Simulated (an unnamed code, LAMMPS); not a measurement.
## Water on Al(110) at 300 K (114 atoms): a reference run and its variants

The cell holds 114 atoms: 48 Al, 22 O and 44 H. Cell: a = 12.150 Å, b = 11.455 Å, c = 20.338 Å, α = 90.0°, β = 90.0°, γ = 90.0°. It derives from Al (Al(110), 4 layers of 3 x 4 atoms, a = 4.05 A). 22 H2O placed at random, at 0.997 g/cm³, on a fixed slab of Al(110), 4 layers of 3 x 4 atoms, a = 4.05 Å, under 10 Å of vacuum; overlaps pushed apart, then 10 ps at 400 K with 12-6 metals of Heinz, Vaia, Farmer and Naik (J. Phys. Chem. C 112, 17281 (2008)); SPC/E water (Berendsen, Grigera and Straatsma, J. Phys. Chem. 91, 6269 (1987)). Snapshot after 20 ps at 300 K and fixed volume. Regions: solid, 48 atoms (48 Al); liquid, 66 atoms (22 O and 44 H). Vacuum lies along c.

Geometry: as built.

Reference run: Kohn-Sham DFT, PBE+D3(BJ), PAW (set soft_2), plane waves (unnamed code), cutoff 420 eV, Γ point, gaussian smearing of 0.05 eV.

| Item | Value |
| --- | --- |
| r.m.s. force component | 0.4064 eV/Å |
| spacing of highest filled and lowest empty level | 0.0191 eV |
| SCF cycles | 16 |
| time | 17 s on 8 threads of Intel Xeon Platinum 8488C (Sapphire Rapids), shared host |

Q: Estimate how much each variant changes the results, and its time and memory.
- cutoff 200 eV
- norm-conserving potentials (1240 eV)
- functional r2SCAN+D3(BJ) (500 eV)
- accuracy high

Differences are against the plane-wave reference (Kohn-Sham DFT, PBE+D3(BJ), PAW (set soft_2), plane waves), whose r.m.s. force component is 0.406 eV/Å. Energies are set beside the reference only for runs with its functional, potentials and electron count. Times are for 8 threads of Intel Xeon Platinum 8488C (Sapphire Rapids), shared host. The reference's time includes ELF and grids, which some other runs skip.

```csv
run,"Δ force, r.m.s. (meV/Å)",share of r.m.s. force (%),Δ energy (meV/atom),cycles,time,host memory (GiB)
reference,-,-,-,16,17 s,2.8
cutoff 200 eV,458,113,1421,17,6.7 s,1.1
norm-conserving potentials (1240 eV),14.9,3.65,-,19,77 s,11
functional r2SCAN+D3(BJ) (500 eV),218,53.6,-,16,43 s,6.6
accuracy high,0.002,4.0e-4,0,16,17 s,3.0
```

Among the changes of functional, dispersion, potentials or spin set against this reference, functional r2SCAN+D3(BJ) (500 eV) moves the forces most, by 218 meV/Å r.m.s. (54 %). Among numerical settings the force difference runs from 0.002 meV/Å (accuracy high) to 458 meV/Å (cutoff 200 eV). The slab bears a dipole and has periodic images along its normal, so a spurious field crosses the vacuum.

[Logs are printed without paths, hosts, clocks, repeated set-up lines and the standing remarks that a program may print on its own settings, such as how far it seeks lower states.]

[Hosts, paths, dates, database ids (printed as entryN), source tags and the programs' standing remarks are cut or masked in the printed files.]
